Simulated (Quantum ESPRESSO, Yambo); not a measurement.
# PbI2 (P-3m1): G0W0 with Yambo, start to end, part 3 of 3

Aim: the G0W0 gap of PbI2 (P-3m1) on PBE, step by step.

Quantum ESPRESSO 7.5 and Yambo 5.3.0; PBE and many-body steps on it, plane waves. Known limits of the many-body steps: not at the basis limit; no spin-orbit coupling.

So far. Step 3 (Bands along the symmetry lines): The gap is 2.224 eV, as in the run before at this level. Step 4 (Empty states on the mesh, 6×6×4 mesh, 94 bands): On this mesh the gap is 2.224 eV.

## Step 6: Screening and self-energy, 6×6×4 mesh, 94 bands, screening to 68 eV

Now the one-shot GW correction: screening in the RPA, then the self-energy of the levels asked for.

This step: G0W0 on PBE, plane waves, norm-conserving pseudopotentials.

The input, gw1.in:

```
HF_and_locXC
gw0
dyson
ppa
em1d
rim_cut
RandQpts= 1000000
RandGvec= 1 RL
EXXRLvcs= 76 Ry
VXCRLvcs= 304 Ry
Chimod= "HARTREE"
% BndsRnXp
 1 | 94 |
%
NGsBlkXp= 5 Ry
% LongDrXp
 1 | 1 | 1 |
%
% GbndRnge
 1 | 94 |
%
DysSolver= "n"
ExtendOut
PPAPntXp= 27.21138 eV
% QPkrange
 3 | 3 | 35 | 38 |
 1 | 1 | 35 | 38 |
%
```

Command:

```sh
$ OMP_NUM_THREADS=1 mpirun -n 32 yambo -F gw1.in -J gw1 -C gw1 > gw1.log
```

Output:

```text
 Yambo, version 5.3.0

 [02] CORE Variables Setup
 =========================

  [... cell, symmetries and grids as in the set-up ...]

  [02.05] Energies & Occupations
  ==============================

  [X] === General ===
  [X] Electronic Temperature                        :  0.000000  0.000000 [eV K]
  [X] Bosonic    Temperature                        :  0.000000  0.000000 [eV K]
  [X] Finite Temperature mode                       : no
  [X] El. density                                   :  0.57432E+24 [cm-3]
  [X] Fermi Level                                   :  6.513593 [eV]

  [X] === Gaps and Widths ===
  [X] Conduction Band Min                           :  2.224239 [eV]
  [X] Valence Band Max                              :  0.000000 [eV]
  [X] Filled Bands                                  :   36
  [X] Empty Bands                                   :   37   94
  [X] Direct Gap                                    :  2.224239 [eV]
  [X] Direct Gap localized at k                     :  3
  [X] Indirect Gap                                  :  2.224239 [eV]
  [X] Indirect Gap between kpts                     :  3  3
  [X] Last valence band width                       :  0.783917 [eV]
  [X] 1st conduction band width                     :  2.091030 [eV]

 [03] Transferred momenta grid and indexing
 ==========================================

 IBZ Q-points                                      :  24
 BZ  Q-points                                      :  144

 K/Q-points units:
 rlu = crystal or reduced units; cc = cartesian coordinates; iku = interal k-units

 Q [ 1]         [rlu]:  0.000000  0.000000  0.000000
 Q [ 2]         [rlu]:  0.000000  0.000000  0.250000
 Q [ 3]         [rlu]:  0.000000  0.000000 -0.500000
 Q [ 4]         [rlu]:  0.15421E-17  0.16667       0.0000
 Q [ 5]         [rlu]:  0.15421E-17  0.16667      0.25000
 Q [ 6]         [rlu]:  0.15421E-17  0.16667     -0.50000
 Q [ 7]         [rlu]:  0.30842E-17  0.33333       0.0000
 Q [ 8]         [rlu]:  0.30842E-17  0.33333      0.25000
 Q [ 9]         [rlu]:  0.30842E-17  0.33333     -0.50000
 Q [10]         [rlu]: -0.46263E-17 -0.50000       0.0000
     [... 12 further rows ...]
 Q [23]         [rlu]:  0.30842E-17  0.33333     -0.25000
 Q [24]         [rlu]: -0.166667  0.500000 -0.250000

 [04] Coloumb potential Random Integration (RIM)
 ===============================================

  [04.01] RIM initialization
  ==========================

  * Diagonal components only detected *

  8 x (sBL volume)        :  0.016289 [a.u.]
  sBZ random points       :  1000000
  Points outside the sBZ  :   7980387
  RL volume               :  0.293202 [a.u.]
  Integrated volume       :  0.293923 [a.u.]

  [04.02] RIM integrals
  =====================

  Gamma point sphere radius             :  0.045981 [a.u.]
  Points outside the sphere             :   800214
  [Int_sBZ(q=0) 1/q^2]*(Vol_sBZ)^(-1/3) =:  7.713299
                                 should be <:  7.795600

  Summary of Coulomb integrals for non-metallic bands |Q|[au] RIM/Bare

  Q [1] 0.100000E-4 0.989443 * Q [2] 0.119139 1.018572
  Q [4] 0.140479 1.078276 * Q [5] 0.184196 1.047751
  Q [22] 0.184196 1.048721 * Q [3] 0.238277 1.014355
  Q [13] 0.243316 1.029125 * Q [14] 0.270919 1.022970
  Q [6] 0.276605 1.016711 * Q [7] 0.280958 1.022424
  Q [23] 0.305174 1.019065 * Q [8] 0.305174 1.018692
  Q [15] 0.340557 1.013948 * Q [9] 0.368393 1.012581
  Q [16] 0.371672 1.013965 * Q [17] 0.390300 1.012464
  Q [24] 0.390300 1.012693 * Q [10] 0.421436 1.011017
  Q [11] 0.437953 1.010095 * Q [18] 0.441493 1.009927
  Q [12] 0.484133 1.008459 * Q [19] 0.486633 1.009203
  Q [20] 0.501004 1.008605 * Q [21] 0.541837 1.007622

 [05] Dipoles
 ============

  [05.01] Setup: observables and procedures
  =========================================

  [WARNING] [x,Vnl] slows the Dipoles computation. To neglect it rename the ns.kb_pp file

 [06] Dynamic Dielectric Matrix (PPA)
 ====================================

 [SLK-Inversion]  Pools        :  2
 [SLK-Inversion]  BLACS grid   :   4   4

 [WR./gw1//ndb.pp]---------------------------------------------------------------
  Brillouin Zone Q/K grids (IBZ/BZ)                :   24  144   24  144
  RL vectors                                       :  11295 [WF]
  Coulomb cutoff potential                         : none
  Electronic Temperature                           :  0.000000 [K]
  Bosonic    Temperature                           :  0.000000 [K]
  PPA    diel. fun.  energies                      : Perdew, Burke & Ernzerhof(X)+Perdew, Burke & Ernzerhof(C)
  wavefunctions                                    : Perdew, Burke & Ernzerhof(X)+Perdew, Burke & Ernzerhof(C)
  Global Gauge                                     : length
  X matrix size                                    :  183
  X band range                                     :    1   94
  X e/h energy range                               : -1.000000 -1.000000 [eV]
  X Time ordering                                  : R
  X Hxc Kernel                                     : HARTREE
  X Drude frequency                                :  0.000000  0.000000
  X poles                                          :  100.0000 [o/o]
  RL vectors in the sum                            :  11295
  [r,Vnl] included                                 : yes
  Field direction                                  :  0.577350E-5  0.577350E-5  0.577350E-5
  BZ energy Double Grid                            : no
  BZ energy DbGd points                            : 0
  BZ Q point size factor                           : -1.000000
  X Optical Averaged directions                    : none

 [07] Local Exchange-Correlation + Non-Local Fock
 ================================================

 [VXC] Plane waves :   75703
 [EXS] Plane waves :   9487

 QP @ state[ 1 ] K range:  1  1
 QP @ state[ 1 ] b range:   35   38
 QP @ state[ 2 ] K range:  3  3
 QP @ state[ 2 ] b range:   35   38

 [xc] Functional : Perdew, Burke & Ernzerhof(X)+Perdew, Burke & Ernzerhof(C)
 [xc] LIBXC used to calculate xc functional
  PP Number of Atomic Species                      :  2
  NLCC RL compoments                               :   75703
  PP Number of Atomic Species                      :  2
  NLCC RL compoments                               :   75703

 [xc] E_xc :  -59.58915 [Ha]
      E_xc :  -119.1783 [Ry]

  Local XC kind (lXC) : Perdew, Burke & Ernzerhof(X)+Perdew, Burke & Ernzerhof(C)
  Non-Local XC kind (nlXC) : Hartree-Fock

  Corrections @ K [1] :  [eV]
 <35|nlXC|35> = -16.22511  0.17293E-17 <35|lXC|35> = -13.43279  0.000000
 <36|nlXC|36> = -16.18660  0.42220E-17 <36|lXC|36> = -13.53019  0.56645E-15
 <37|nlXC|37> = -6.688186 -0.75615E-18 <37|lXC|37> = -10.17508 -0.18882E-15
 <38|nlXC|38> = -7.435635  0.21616E-18 <38|lXC|38> = -11.21980 -0.18882E-15

  Corrections @ K [3] :  [eV]
 <35|nlXC|35> = -16.30724 -0.62127E-17 <35|lXC|35> = -13.60597 -0.52367E-16
 <36|nlXC|36> = -15.84868 -0.12444E-16 <36|lXC|36> = -13.93192 -0.23602E-15
 <37|nlXC|37> = -6.521523 -0.62313E-18 <37|lXC|37> = -9.990049  0.94408E-16
 <38|nlXC|38> = -7.264715 -0.89371E-18 <38|lXC|38> = -10.94638  0.35403E-16

 [08] Dyson equation: Newton solver
 ==================================

  [08.01] G0W0 (W PPA)
  ====================

  [  GW  ] Bands range     :    1   94
  [GW/PPA] G damping       :  0.100000 [eV]

  QP @ state[ 1 ] K range:  1  1
  QP @ state[ 1 ] b range:   35   38
  QP @ state[ 2 ] K range:  3  3
  QP @ state[ 2 ] b range:   35   38

   Sc/G bands                                       :    1   94
   Sc/G damping                                     :  0.100000 ev
   Sc bands terminator                              : no
   Sx RL components                                 :   9487

   QP @ state[ 1 ] K range                          :  1  1
   QP @ state[ 1 ] b range                          :   35   38
   QP @ state[ 2 ] K range                          :  3  3
   QP @ state[ 2 ] b range                          :   35   38
   GF energies kind                                 : Perdew, Burke & Ernzerhof(X)+Perdew, Burke & Ernzerhof(C)
   GF WF`s kind                                     : Perdew, Burke & Ernzerhof(X)+Perdew, Burke & Ernzerhof(C)
   Xs energies kind                                 : Perdew, Burke & Ernzerhof(X)+Perdew, Burke & Ernzerhof(C)
   Xs WF`s kind                                     : Perdew, Burke & Ernzerhof(X)+Perdew, Burke & Ernzerhof(C)

 [11] Game Over & Game summary
```

This step gave:

- G0W0 gap on the points computed: 2.966 eV
- starting gap on the mesh: 2.224 eV
- k of the valence top: 0, 0, -0.5
- k of the conduction bottom: 0, 0, -0.5
- least direct G0W0 gap on the computed points: 2.966 eV
- Z at the valence top: 0.8053
- Z at the conduction bottom: 0.8266

The gap on the mesh goes from 2.22 eV to 2.97 eV, a correction of +0.74 eV.

Limits: finite bands, cutoff and mesh; no spin-orbit coupling. v1 is the top filled band, c1 the lowest empty one. Levels before and after the correction, in eV, zero at the valence-band top of each column:

|  | conduction bottom | valence top |
| --- | --- | --- |
| Kohn-Sham | 2.22 | 0.00 |
| G0W0 | 2.97 | 0.00 |

|  | level | energy (eV) |
| --- | --- | --- |
| Kohn-Sham | (0 0 -0.5) v2 | -0.757 |
| Kohn-Sham | (0 0 -0.5) v1 | 0.000 |
| Kohn-Sham | (0 0 -0.5) c1 | 2.224 |
| Kohn-Sham | (0 0 -0.5) c2 | 3.181 |
| G0W0 | (0 0 -0.5) v2 | -0.949 |
| G0W0 | (0 0 -0.5) v1 | 0.000 |
| G0W0 | (0 0 -0.5) c1 | 2.966 |
| G0W0 | (0 0 -0.5) c2 | 4.129 |

## Step 7: Where the time went

Times are wall times on the hardware named with each run, good to a factor of about two.

| step | time | memory (GiB) |
| --- | --- | --- |
| ground state | 6.6 s | 1.9 |
| bands along the symmetry lines | 5.9 s | 3.5 |
| empty states on the mesh | 9.8 s | 1.8 |

## Step 8: What came out

| Item | Value |
| --- | --- |
| PBE gap | 2.22 eV, direct |
| G0W0 gap on the mesh | 2.97 eV |
| GW settings | 6×6×4 mesh, 94 bands, screening to 68 eV, Godby-Needs plasmon pole |
| known limits | not at the basis limit; no spin-orbit coupling |

What this shows: G0W0 moves the gap on the mesh from 2.22 eV to 2.97 eV (+0.74 eV), with Z of 0.81 and 0.83 at the edges. Only 2 of the mesh's irreducible points were corrected, so a valley elsewhere could overtake. The dearest step here is «screening and self-energy». Bands and cutoff are finite, so the gap is not at the basis limit. The miss can reach some tenths of an eV and take either sign; the mesh is an error of its own. In the G0W0 run levels were corrected at 2 k points alone, so a gap called «on the mesh» is the least over those, and an edge elsewhere would be missed. Where an edge is built on 6p states of lead, bismuth or thallium, scalar-relativistic gaps usually stand too wide, by a few tenths to over one eV. The many-body steps are scalar-relativistic: spin-orbit coupling is not in them.

[Paths, hosts, dates, memory and timing lines, banners, echoed tables and standing remarks are left out of the program output.]

[Logs are printed without paths, hosts, clocks, repeated set-up lines and the standing remarks that a program may print on its own settings, such as how far it seeks lower states.]

[Runs of the session that timed out or met a known fault of the program may be left out.]

[Hosts, paths, dates, database ids (printed as entryN), source tags and the programs' standing remarks are cut or masked in the printed files.]
